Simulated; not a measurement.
## How many bands does the GW gap of Ga2Se3 (Cc) need?

Wanted: a G0W0 gap for Ga2Se3 (Cc) that is converged in bands and cutoff, or an estimate of the limit.

Main program and level: unnamed code; G0W0 on LDA, plane waves, PAW; PAW set soft_1.

**1. The starting structure**

Symmetry: Cc, No. 9, monoclinic system. Conventional cell: a = 6.660 Å, b = 11.650 Å, c = 6.660 Å, α = 90.00°, β = 108.12°, γ = 90.00°. Nearest to Ga lie 4 Se at 2.32 to 2.47 Å. Nearest to Ga lie 4 Se at 2.34 to 2.48 Å. Nearest to Se lie 3 Ga at 2.47 Å. Nearest to Se lie 3 Ga at 2.42 to 2.48 Å. Nearest to Se lie 2 Ga at 2.32 to 2.34 Å. Farther neighbours and most contacts between anions are not listed.

The cell and positions come from the Crystallography Open Database and are kept as given unless a step says otherwise.

**2. 168 empty bands, screening to 45 eV**

G0W0 replaces the xc potential by the self-energy, built once from these orbitals. Only a window of levels is corrected, while the sums run over the empty bands that the input names. This step takes PAW set soft_1 files.

Contents of input.yaml:

```yaml
crystal:
  lattice:
    - [3.33, -5.825, 0.0]
    - [3.33, 5.825, 0.0]
    - [-2.0713146338, 0.0, 6.3297121331]
  atoms:
    - { symbol: Ga, position: [0.2131, 0.7267, 0.9967] }
    - { symbol: Ga, position: [0.7267, 0.2131, 0.4967] }
    - { symbol: Ga, position: [0.5798, 0.4202, 0.0] }
    - { symbol: Ga, position: [0.4202, 0.5798, 0.5] }
    - { symbol: Se, position: [0.6161, 0.1017, 0.1073] }
    - { symbol: Se, position: [0.1017, 0.6161, 0.6073] }
    - { symbol: Se, position: [0.2504, 0.414, 0.1116] }
    - { symbol: Se, position: [0.414, 0.2504, 0.6116] }
    - { symbol: Se, position: [0.9481, 0.7895, 0.1368] }
    - { symbol: Se, position: [0.7895, 0.9481, 0.6368] }
kpoints:
  mp_grid: { grid: [4, 4, 2] }
hamiltonian:
  xc: lda
  pseudopotentials: { kind: paw, paw: { folder: soft_1 }, xc_functional: pbe }
scf:
  occupations: { method: fixed }
gw:
  n_empty_bands: 168
  ecut_chi: 45
  qp_bands: [v3, c3]
  qp_kpoints: band_edges
  screening: { model: contour_deformation }
```

Launch:

```sh
> dft run input.yaml --threads 3 --pin off --max-ram 92160MiB --backend cuda --events-out ev --progress --plain --runs-dir out --devices 1 --max-vram 13GiB
```

Numbers of over 12 decimals in the logs are rounded to 6 here.

The log of the run:

```text
GPUs: using 1 of 1 available (devices: 1).
Engine: dft, x86_64-unknown-linux-gnu
Pseudopotentials: kind: paw
Pseudopotential: Ga, paw, valence charge 13, recommended cutoff 420 eV (normal), soft_1/Ga.paw
Pseudopotential: Se, paw, valence charge 16, recommended cutoff 420 eV (normal), soft_1/Se.paw
Functional definition: SPW92
  exchange = slater_x
  correlation = pw_c
device memory: the entry about to start is reckoned to put 4.6 GiB on a device that reports 47.0 GiB free (of which the cap on the GPU budget leaves the run 13.0 GiB)
GPU FFT provider: cuFFT
GPU libraries: cuBLAS 13.8.2, cuFFT 12.4.0, cuSOLVER 12.3.4
Crystal: 10 atoms, lattice volume = 245.558 Å³
Basis set: ecut = 420 eV, 4803 PW (Γ)
Bands: 89, of which v1, the nominal top of the filled ones, is band 74 counted from 1 (73 counted from 0)
Symmetry: 2 space group operations
Space group: Cc (ITA 9), of the structure as read, at distance tolerance 6.3e-5 Å
k-points: 14 of 32 (time reversal used)
Non-local potential: Ga, projectors of the file, l = 0: 2, l = 1: 2, l = 2: 3, l = 3: 1
Non-local potential: Se, projectors of the file, l = 0: 2, l = 1: 2, l = 2: 3, l = 3: 1
PAW form: soft (Blöchl's): semilocal exchange-correlation on the pseudo side does not see the compensation charge
PAW frozen core: Ga, regenerated for the run's functional, and the local potential with it (the file was generated under x = pbe(κ = 0.804, μ = 0.219515), c = pbe(β = 0.066725))
PAW frozen core: Se, regenerated for the run's functional, and the local potential with it (the file was generated under x = pbe(κ = 0.804, μ = 0.219515), c = pbe(β = 0.066725))
PAW one-centre angular grid: Ga, 590 points (default); XC on 64 Gauss nodes
PAW one-centre angular grid: Se, 590 points (default); XC on 64 Gauss nodes
Initial density: superposition of atomic densities (chi_scale 0.1, normalization cell, long waves kept (reshape's long-wave potential 0.06 eV rms))
Initial wavefunctions: pseudopotential atomic-orbital guess
GPU buffer pool allocated for 91125 grid points (all kernels)
GPU transforms: local potential and band sums: pruned to the plane-wave sphere, on 45×45×45
Functional: x = slater, c = lda
SCF iter   1: F=—  HF=-47135.262530 eV  |F-HF|=—  |Δ(HF+E_count)|=         —  Δρ=5.36e-2  dr2=6.36e0  ethr=3.10e-3  ⟨swp⟩=4.7  Hψ=3829  notcnv=0  defer=179
preconditioner: auto → Resta (q_TF=auto, 2.508 Å⁻¹)  ε∞=3.1  [insulator: Δε(μ)=0.953 eV  Ē_g=15.206 eV  n_scr=64 (ndim 8)  ℏωp=22.2 eV  f_vac=0.016  ε∞_Penn≈3.1]
SCF iter   2: F=—  HF=-47133.431406 eV  |F-HF|=—  |Δ(HF+E_count)|=    1.83e0  Δρ=2.20e-2  dr2=8.78e-1  ethr=3.10e-3  ⟨swp⟩=2.0  Hψ=2126  notcnv=0  defer=154
SCF iter   3: F=—  HF=-47132.986569 eV  |F-HF|=—  |Δ(HF+E_count)|=   4.45e-1  Δρ=9.67e-3  dr2=1.79e-1  ethr=5.93e-4  ⟨swp⟩=2.0  Hψ=1763  notcnv=0  defer=167
SCF iter   4: F=—  HF=-47132.897572 eV  |F-HF|=—  |Δ(HF+E_count)|=   8.90e-2  Δρ=2.05e-3  dr2=1.20e-2  ethr=1.21e-4  ⟨swp⟩=2.3  Hψ=1755  notcnv=0  defer=182
SCF iter   5: F=—  HF=-47132.900967 eV  |F-HF|=—  |Δ(HF+E_count)|=   3.40e-3  Δρ=6.34e-4  dr2=1.31e-3  ethr=8.08e-6  ⟨swp⟩=2.0  Hψ=1748  notcnv=0  defer=182
SCF iter   6: F=—  HF=-47132.901111 eV  |F-HF|=—  |Δ(HF+E_count)|=   1.44e-4  Δρ=1.57e-4  dr2=9.97e-5  ethr=8.87e-7  ⟨swp⟩=2.0  Hψ=2168  notcnv=0  defer=182
SCF iter   7: F=—  HF=-47132.901058 eV  |F-HF|=—  |Δ(HF+E_count)|=   5.37e-5  Δρ=6.71e-5  dr2=9.80e-6  ethr=6.74e-8  ⟨swp⟩=2.0  Hψ=2282  notcnv=0  defer=142
SCF iter   8: F=—  HF=-47132.901070 eV  |F-HF|=—  |Δ(HF+E_count)|=   1.26e-5  Δρ=2.13e-5  dr2=1.73e-6  ethr=6.62e-9  ⟨swp⟩=2.0  Hψ=2140  notcnv=0  defer=142
SCF iter   9: F=—  HF=-47132.901070 eV  |F-HF|=—  |Δ(HF+E_count)|=   2.69e-7  Δρ=6.80e-6  dr2=1.10e-7  ethr=1.17e-9  ⟨swp⟩=2.0  Hψ=1860  notcnv=0  defer=142
SCF iter  10: F=-47132.901070 eV  HF=-47132.901070 eV  |F-HF|=9.31e-10  |Δ(HF+E_count)|=   4.85e-8  Δρ=2.41e-6  dr2=1.30e-8  ethr=6.76e-11  ⟨swp⟩=9.9  Hψ=5780  notcnv=0
SCF 1 converged in 10 iterations: F = -47132.901070 eV  dr2 = 1.30e-8
  greatest PAW one-centre occupation: 1.000 electrons in one spin orbital (limit 2), on the Se atom at site 9 (counted from 0), in its partial waves of l = 2
device memory: the entry about to start is reckoned to put 5.6 GiB (of the 5.7 GiB reckoned in all, the device holds 0.1 GiB already) on a device that reports 44.5 GiB free (of which the cap on the GPU budget leaves the run 12.9 GiB)
NSCF: frozen V_eff on 14 k-points
the band table was solved once the SCF had ended and its energy, with any forces and stress, was formed, with the checks that follow a solve (4521 applications of the Hamiltonian). They found nothing against the state; the energy, forces and stress were not computed again (output.eigenvalues in the input reference)
device memory: the entry about to start is reckoned to put 5.2 GiB on a device that reports 44.6 GiB free (of which the cap on the GPU budget leaves the run 13.0 GiB)
NSCF: frozen V_eff on 14 k-points
G₀W₀ screening: q 1/14
[... further progress lines ...]
device memory: the entry about to start is reckoned to put 1.4 GiB on a device that reports 47.0 GiB free (of which the cap on the GPU budget leaves the run 13.0 GiB)
NSCF: frozen V_eff on 1 k-points
[...]
E_aug_tail   = -0.003135  (compensation charges beyond the density's cutoff)
  E_ewald      = -14691.835058
  E_core_change = 20.218085  (= ΣΔE_core)
  E_smearing   = -0.000000  (= −TS)
  E_closure    = 0.000000  (closes the sum)
  Σ components = -47132.901070   (vs F -47132.901070, Δ=0.00e0)
--- Band table (eV; the first three rows and the last of 14) ---
  k-point 0: bands = [... 70 lower, 5.5230, 5.9984, 6.3196, 6.5120, 7.4958, 8.1128, 8.9081, 9.3707, ... 11 higher]
  k-point 1: bands = [... 70 lower, 5.5658, 5.5658, 6.0955, 6.0955, 8.5302, 8.5302, 9.1760, 9.1760, ... 11 higher]
  k-point 2: bands = [... 70 lower, 4.9626, 5.2729, 5.9517, 6.4119, 8.4842, 9.0041, 9.4188, 9.5756, ... 11 higher]
  k-point 13: bands = [... 70 lower, 4.7540, 4.7540, 5.6531, 5.6531, 9.0525, 9.0525, 9.2355, 9.2355, ... 11 higher]
--- G₀W₀: contour deformation, 7 samples at zero and on the imaginary axis and 1 off it, 32 q-points, 168 empty bands' worth ---
  eigenvalues of the whole cell's RPA ε∞ on this k-mesh (on a slab, of 1 + 4πα/V) = 8.8199, 9.3514, 11.8871; static W/v taken at q = 0 is 0.092430
  gw.qp_kpoints: band_edges: 10 of 14 stored k-points solved, in 1 pass; an edge of the gap read off the rows below is read off those points alone
    valence top: of the k-points left out ik 7 came nearest to being solved in a further pass, in band 74 (counted from 1, as in the quasiparticle table): it holds the edge there only if its correction is more favourable than any solved in that band by at least 0.543 eV; those differ by 0.056 eV
    conduction bottom: of the k-points left out ik 7 came nearest to being solved in a further pass, in band 77 (counted from 1, as in the quasiparticle table): it holds the edge there only if its correction is more favourable than any solved in that band by at least 0.699 eV; those differ by 0.539 eV
  `?` marks the rows in doubt; gw_qp.tsv's column doubts and the gw_qp event give each row's grounds
    ik  band        ε_KS         Σx   Σc(E_QP)       V_xc       Z   E_QP_lin       E_QP  E_QP is
     0    72      5.9984   -18.3050     2.0472   -16.3607  0.7548     6.1010     6.1012  root
     0    73      6.3196   -17.9531     2.1129   -15.9094  0.7488     6.3886     6.3888  root
     0    74      6.5120   -18.0050     2.3037   -15.7317  0.7443     6.5424     6.5424  root
     0    75      7.4958   -10.7497    -3.0220   -14.8645  0.7760     8.5801     8.5886  root
     0    76      8.1128    -9.9669    -3.2117   -14.2263  0.7741     9.1613     9.1606  root ?
     0    77      8.9081    -8.4803    -3.7091   -13.0440  0.7701     9.8136     9.7626  root ?
     1    72      5.5658   -17.9903     2.2201   -15.8295  0.7497     5.6250     5.6251  root
     1    73      6.0955   -17.6461     2.3204   -15.3375  0.7413     6.1071     6.1071  root
     1    74      6.0955   -17.6461     2.3204   -15.3375  0.7413     6.1071     6.1071  root
     1    75      8.5302   -10.3146    -3.3272   -14.7750  0.7701     9.6566     9.6633  root
     1    76      8.5302   -10.3146    -3.3272   -14.7750  0.7701     9.6566     9.6633  root
     1    77      9.1760    -9.1262    -3.7715   -13.8005  0.7643    10.1507    10.0788  root ?
     2    72      5.2729   -17.6273     2.3872   -15.2466  0.7404     5.2793     5.2794  root
     2    73      5.9517   -17.5151     2.2041   -15.3410  0.7430     5.9818     5.9818  root
     2    74      6.4119   -17.7888     2.3270   -15.4810  0.7423     6.4311     6.4311  root
     2    75      8.4842   -11.4350    -3.1581   -15.7294  0.7652     9.6155     9.6206  root
     2    76      9.0041   -10.6843    -3.4005   -15.2138  0.7632    10.1317    10.1331  root
     2    77      9.4188   -10.0604    -3.7391   -14.9173  0.7570    10.5419    10.5366  root
     3    72      5.4656   -17.7472     2.2564   -15.5302  0.7453     5.5050     5.5050  root
     3    73      5.8387   -17.3784     2.3963   -14.9743  0.7359     5.8310     5.8310  root
     3    74      6.0046   -17.3446     2.4160   -14.9043  0.7361     5.9803     5.9804  root
     3    75      8.6999    -9.3506    -3.5385   -13.7848  0.7693     9.6617     9.5956  root ?
     3    76      8.8222   -10.3907    -3.4306   -14.9073  0.7640     9.9093     9.9082  root
     3    77      9.1114   -10.8060    -3.4649   -15.4180  0.7601    10.2582    10.2584  root
     4    72      5.0472   -17.5817     2.3564   -15.2462  0.7393     5.0680     5.0681  root
     4    73      5.5756   -17.1871     2.4189   -14.7466  0.7312     5.5539     5.5539  root
     4    74      6.3191   -17.5317     2.3908   -15.1386  0.7389     6.3168     6.3168  root
     4    75      8.8407    -9.9661    -3.4545   -14.4642  0.7663     9.8913     9.8842  root ?
     4    76      8.9937   -10.4004    -3.5136   -15.0375  0.7628    10.1169    10.1172  root
     4    77      9.0978    -9.5980    -3.5719   -14.1913  0.7658    10.1376    10.1192  root ?
[...]
5    75      7.9524   -10.1176    -3.2695   -14.3235  0.7732     8.9822     8.8888  root ?
     5    76      8.3457    -9.6271    -3.3753   -13.9136  0.7716     9.3305     9.2570  root ?
[...]
6    76      9.0285    -9.5584    -3.5772   -14.0593  0.7673    10.0368     9.9522  root ?
[...]
8    77      8.9679    -9.8074    -3.4904   -14.3382  0.7666    10.0163    10.0083  root ?
[...]
10    73      5.8193   -17.6875     2.2422   -15.4797  0.7440     5.8537     5.8538  root
    10    74      6.3692   -17.7441     2.3256   -15.4364  0.7419     6.3871     6.3871  root
    10    75      8.2223   -10.6163    -3.2359   -14.7836  0.7690     9.2430     9.1538  root ?
    10    76      8.6137    -9.6806    -3.4206   -14.0086  0.7693     9.5931     9.5211  root ?
    10    77      8.8911   -10.2342    -3.5144   -14.8777  0.7642    10.0191    10.0201  root
    12    72      5.3214   -17.8033     2.2378   -15.6406  0.7457     5.3963     5.3965  root
    12    73      5.8349   -17.6073     2.3276   -15.2903  0.7393     5.8455     5.8455  root
    12    74      6.3456   -17.7341     2.3711   -15.3783  0.7409     6.3608     6.3608  root
    12    75      8.0599   -10.3196    -3.2565   -14.6675  0.7722     9.1460     9.1512  root
    12    76      8.3221    -8.9555    -3.4633   -13.2724  0.7728     9.2245     9.1757  root ?
    12    77      8.6438    -7.3570    -3.4975   -11.5217  0.7807     9.3299     9.3110  root
[key lines of the parts left out:]
SCF converged after 10 iterations
Free energy (F): -47132.901070 eV
Fermi energy:    6.512024 eV
```

Wall time 21 s (1 × NVIDIA H100 80GB HBM3 (shared by 6 runs) with 3 threads of AMD EPYC 7R13 (Zen 3), shared host); peak memory 1.5 GiB.

Reading the cycles: dr2 is the Hartree energy of the density residual (eV), the measure of convergence; HF is the Harris–Foulkes estimate of the energy, which meets the free energy F at convergence.

This step gave:

```yaml
bands_summed: 242
rpa_eps_infinity_on_this_mesh_eigenvalues: 8.820, 9.351, 11.89
plane_waves_in_the_screening_matrix: 177
q_points_in_the_mesh: 32
g0w0_gap_on_the_mesh: 2.046 eV
k_of_the_valence_top: 0, 0, 0
k_of_the_conduction_bottom: 0, 0, 0
starting_gap_on_the_mesh: 0.9838 eV
z_at_the_valence_top: 0.7443
z_at_the_conduction_bottom: 0.7760
least_direct_g0w0_gap_on_the_computed_points: 2.046 eV
```

The gap on the mesh goes from 0.98 eV to 2.05 eV, a correction of +1.06 eV. Between the two edge states, bare exchange in place of the xc potential would open the gap by 6.39 eV, and correlation takes back 5.33 eV.

**3. 476 empty bands, screening to 90 eV**

Bands and screening cutoff are moved together, since each hides the error of the other.

Changes to input.yaml since step 2:

```diff
@@ -24,4 +24,4 @@
 gw:
-  n_empty_bands: 168
-  ecut_chi: 45
+  n_empty_bands: 476
+  ecut_chi: 90
   qp_bands: [v3, c3]
```

The log of the run:

```text
GPUs: using 1 of 1 available (devices: 1).
[...]
GPU FFT provider: cuFFT
GPU libraries: cuBLAS 13.8.2, cuFFT 12.4.0, cuSOLVER 12.3.4
Crystal: 10 atoms, lattice volume = 245.558 Å³
Basis set: ecut = 420 eV, 4803 PW (Γ)
Bands: 89, of which v1, the nominal top of the filled ones, is band 74 counted from 1 (73 counted from 0)
Symmetry: 2 space group operations
[...]
k-points: 14 of 32 (time reversal used)
[...]
GPU buffer pool allocated for 91125 grid points (all kernels)
[...]
SCF iter   1: F=—  HF=-47135.262530 eV  |F-HF|=—  |Δ(HF+E_count)|=         —  Δρ=5.36e-2  dr2=6.36e0  ethr=3.10e-3  ⟨swp⟩=4.7  Hψ=3829  notcnv=0  defer=179
[...]
SCF iter  10: F=-47132.901070 eV  HF=-47132.901070 eV  |F-HF|=9.31e-10  |Δ(HF+E_count)|=   4.85e-8  Δρ=2.41e-6  dr2=1.30e-8  ethr=6.76e-11  ⟨swp⟩=9.9  Hψ=5780  notcnv=0
SCF 1 converged in 10 iterations: F = -47132.901070 eV  dr2 = 1.30e-8
[...]
NSCF: frozen V_eff on 14 k-points
[...]
G₀W₀ screening: q 1/14
[... further progress lines ...]
[...]
SCF converged after 10 iterations
Free energy (F): -47132.901070 eV
[...]
Internal energy: -47132.901070 eV  (E = F + TS)
E sigma→0 (E₀):  -47132.901070 eV
Fermi energy:    6.512024 eV
[...]
--- Band table (eV; the first three rows and the last of 14) ---
  k-point 0: bands = [... 70 lower, 5.5230, 5.9984, 6.3196, 6.5120, 7.4958, 8.1128, 8.9081, 9.3707, ... 11 higher]
  k-point 1: bands = [... 70 lower, 5.5658, 5.5658, 6.0955, 6.0955, 8.5302, 8.5302, 9.1760, 9.1760, ... 11 higher]
  k-point 2: bands = [... 70 lower, 4.9626, 5.2729, 5.9517, 6.4119, 8.4842, 9.0041, 9.4188, 9.5756, ... 11 higher]
  k-point 13: bands = [... 70 lower, 4.7540, 4.7540, 5.6531, 5.6531, 9.0525, 9.0525, 9.2355, 9.2355, ... 11 higher]
[...]
0    72      5.9984   -18.3050     1.6565   -16.3607  0.7489     5.7081     5.7105  root
     0    73      6.3196   -17.9531     1.7347   -15.9094  0.7429     6.0075     6.0105  root
     0    74      6.5120   -18.0050     1.9319   -15.7317  0.7385     6.1667     6.1707  root
     0    75      7.4958   -10.7497    -3.3950   -14.8645  0.7723     8.2376     8.2156  root
     0    76      8.1128    -9.9669    -3.5758   -14.2263  0.7707     8.8159     8.7965  root
     0    77      8.9081    -8.4803    -3.9727   -13.0440  0.7679     9.5133     9.4991  root
     1    72      5.5658   -17.9903     1.8442   -15.8295  0.7443     5.2458     5.2491  root
     1    73      6.0955   -17.6461     1.9612   -15.3375  0.7357     5.7436     5.7480  root
[...]
12    74      6.3456   -17.7341     2.0030   -15.3783  0.7353     5.9882     5.9928  root
    12    75      8.0599   -10.3196    -3.6428   -14.6675  0.7687     8.7865     8.7649  root
    12    76      8.3221    -8.9555    -3.7351   -13.2724  0.7703     8.9167     8.9040  root
    12    77      8.6438    -7.3570    -3.7179   -11.5217  0.7792     9.0970     9.0906  root
```

It took 63 s on 1 × NVIDIA H100 80GB HBM3 (shared by 6 runs) with 3 threads; peak memory 2.4 GiB; 1.8 min of CPU time.

Numbers from this step:

- bands summed: 550
- RPA ε∞ on this mesh (eigenvalues): 8.696, 9.220, 11.68
- plane waves in the screening matrix: 471
- q-points in the mesh: 32
- G0W0 gap on the mesh: 2.045 eV
- k of the valence top: 0, 0, 0
- k of the conduction bottom: 0, 0, 0
- starting gap on the mesh: 0.9838 eV
- Z at the valence top: 0.7385
- Z at the conduction bottom: 0.7723
- least direct G0W0 gap on the computed points: 2.045 eV

Against the run with 4×4×2 mesh, 168 empty bands, screening to 45 eV, PAW set soft_1 files, the gap moves by −0.001 eV.

**4. 1024 empty bands, screening to 150 eV**

Changes to input.yaml since step 3:

```diff
@@ -24,4 +24,4 @@
 gw:
-  n_empty_bands: 476
-  ecut_chi: 90
+  n_empty_bands: 1024
+  ecut_chi: 150.0
   qp_bands: [v3, c3]
```

The log of the run:

```text
GPUs: using 1 of 1 available (devices: 1).
[...]
GPU FFT provider: cuFFT
GPU libraries: cuBLAS 13.8.2, cuFFT 12.4.0, cuSOLVER 12.3.4
Crystal: 10 atoms, lattice volume = 245.558 Å³
Basis set: ecut = 420 eV, 4803 PW (Γ)
Bands: 89, of which v1, the nominal top of the filled ones, is band 74 counted from 1 (73 counted from 0)
Symmetry: 2 space group operations
[...]
k-points: 14 of 32 (time reversal used)
[...]
1    73      6.0955   -17.6461     1.7697   -15.3375  0.7348     5.5442     5.5565  root
[...]
12    74      6.3456   -17.7341     1.8068   -15.3783  0.7343     5.7839     5.7965  root
    12    75      8.0599   -10.3196    -3.8240   -14.6675  0.7683     8.5929     8.5837  root
    12    76      8.3221    -8.9555    -3.8813   -13.2724  0.7700     8.7638     8.7577  root
    12    77      8.6438    -7.3570    -3.8238   -11.5217  0.7791     8.9881     8.9847  root
[key lines of the parts left out:]
SCF converged after 10 iterations
Free energy (F): -47132.901070 eV
Fermi energy:    6.512024 eV
```

Elapsed: 2.2 min, on 1 × NVIDIA H100 80GB HBM3 (shared by 6 runs) with 3 threads; peak memory 4.9 GiB.

Numbers from this step:

- bands summed: 1098
- RPA ε∞ on this mesh (eigenvalues): 8.689, 9.213, 11.66
- plane waves in the screening matrix: 1033
- G0W0 gap on the mesh: 2.046 eV
- k of the valence top: 0, 0, 0
- k of the conduction bottom: 0, 0, 0
- starting gap on the mesh: 0.9838 eV
- least direct G0W0 gap on the computed points: 2.046 eV

Against the run with 4×4×2 mesh, 476 empty bands, screening to 90 eV, PAW set soft_1 files, the gap moves by +0.001 eV.

(Continued in part 2 of 2.)

[Paths, hosts, dates, memory and timing lines, banners, echoed tables and standing remarks are left out of the program output.]

[Logs are printed without paths, hosts, clocks, repeated set-up lines and the standing remarks that a program may print on its own settings, such as how far it seeks lower states.]

[Runs of the session that timed out or met a known fault of the program may be left out.]

[Cells called generated may have been cut or substituted from an entry of the Crystallography Open Database or the Materials Project.]

[Hosts, paths, dates, database ids (printed as entryN), source tags and the programs' standing remarks are cut or masked in the printed files.]
